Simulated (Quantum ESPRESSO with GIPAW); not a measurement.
# BaF2: how strain moves the 19F line

GIPAW runs (PBEsol, plane-wave PAW from pslibrary 1.0.0 recipes, cutoffs 55 and 330 Ry, one 5×5×3 mesh for all shielding runs; Quantum ESPRESSO with GIPAW, a patched development version; no spin-orbit coupling, no macroscopic shape term) on BaF2, space group P6_3/mmc before straining. The cell below is strained in the basal plane, with the c axis held, and the atoms keep their fractional coordinates.

```
CELL_PARAMETERS angstrom
4.45539 0.00000 0.00000
-2.22770 3.85848 0.00000
0.00000 0.00000 6.21667
ATOMIC_POSITIONS crystal
Ba 0.66667 0.33333 0.75000
Ba 0.33333 0.66667 0.25000
F 0.33333 0.66667 0.75000
F 0.66667 0.33333 0.25000
F 0.00000 0.00000 0.00000
F 0.00000 0.00000 0.50000
```

The cell is a computed entry of the Materials Project; it need not be the form that is stable at ambient conditions.

The bonds are those of F(1) (atom 3; bound to Ba5). One row is withheld.

```csv
strain (%),mean bond (Å),σ_iso Ba (ppm),σ_iso F(1) (ppm),σ_iso F(2) (ppm),span F(1) (ppm)
-2,2.7559,5186.79,74.75,207.37,52.0
-1.5,2.7636,5202.68,78.71,208.31,48.9
-1,2.7713,5218.16,82.60,209.21,45.8
0,2.7867,5247.99,90.21,210.92,39.7
+0.5,2.7944,?,?,?,?
+1,2.8022,5276.31,97.57,212.50,33.6
+2,2.8176,5303.26,104.69,213.96,27.6
```

**Task.** Fit σ_iso of F(1) against strain, judge whether a straight line is enough, and predict the withheld row at +0.5 %.

1. With n = 6: Σx = -1.500, Σy = 528.53, Σx² = 12.2500, Σxy = -43.215.

2. Slope b = (nΣxy − ΣxΣy)/(nΣx² − (Σx)²) = 7.49 ppm per %, intercept a = (Σy − bΣx)/n = 89.96 ppm.

3. Residuals (run less line), in the order of the table: -0.23, -0.02, +0.13, +0.25, +0.12, -0.25 ppm. They bend in one sense; the largest is 0.8 % of the range of σ, so a line serves for most purposes and a parabola takes up the rest: σ = 90.21 + 7.485 x − 0.122 x², with residuals of 0.01 ppm or less.

4. At +0.5 % (inside the fitted range) the line gives 93.70 ppm and the parabola 93.92 ppm.

5. The run gives:

```csv
strain (%),mean bond (Å),σ_iso Ba (ppm),σ_iso F(1) (ppm),σ_iso F(2) (ppm),span F(1) (ppm)
+0.5,2.7944,5262.31,93.92,211.73,36.6
```

Prediction less run: the line misses by -0.22 ppm, the parabola hits it to the digits shown. By the parabola, a strain of +1 % changes σ of F(1) by +7.36 ppm and one of −1 % by -7.61 ppm; the mean slope is +7.49 ppm per %, or 4.9 ppm for 0.01 Å of mean bond length. The shift moves the opposite way, scaled by the slope of a reference line. Over the table σ of Ba goes from 5186.79 to 5303.26 ppm. Over the table σ of F(2) goes from 207.37 to 213.96 ppm. Zero strain is the database's lattice, not this functional's rest cell, and neither cutoff nor mesh was tested for the slopes. The omitted shape term, common to all sites, changes with strain too. This build of gipaw.x prints that it is not audited and that its numbers are no references by themselves.

Measured cost of this study's runs, whether or not they are used above (PBEsol, BaF2, 6 atoms, k-mesh 5×5×3, cutoff 55 Ry), all on 4 MPI ranks of Arm Neoverse V1, shared host:

| program | run | runs | wall time |
| --- | --- | --- | --- |
| Quantum ESPRESSO's pw.x | SCF | 8 | 20 to 25 s each |
| Quantum ESPRESSO's gipaw.x | NMR shieldings | 7 | 2.2 to 2.9 min each |

Each time is that of one step. Some steps read the files of earlier runs, which need not all be listed here.

[Banner, clock, file and message-heading lines were taken out of the pw.x and gipaw.x logs.]

[Logs are printed without paths, hosts, clocks, repeated set-up lines and the standing remarks that a program may print on its own settings, such as how far it seeks lower states.]

[Hosts, paths, dates, database ids (printed as entryN), source tags and the programs' standing remarks are cut or masked in the printed files.]

[This study's Quantum ESPRESSO runs used a patched development version (8.0dev).]
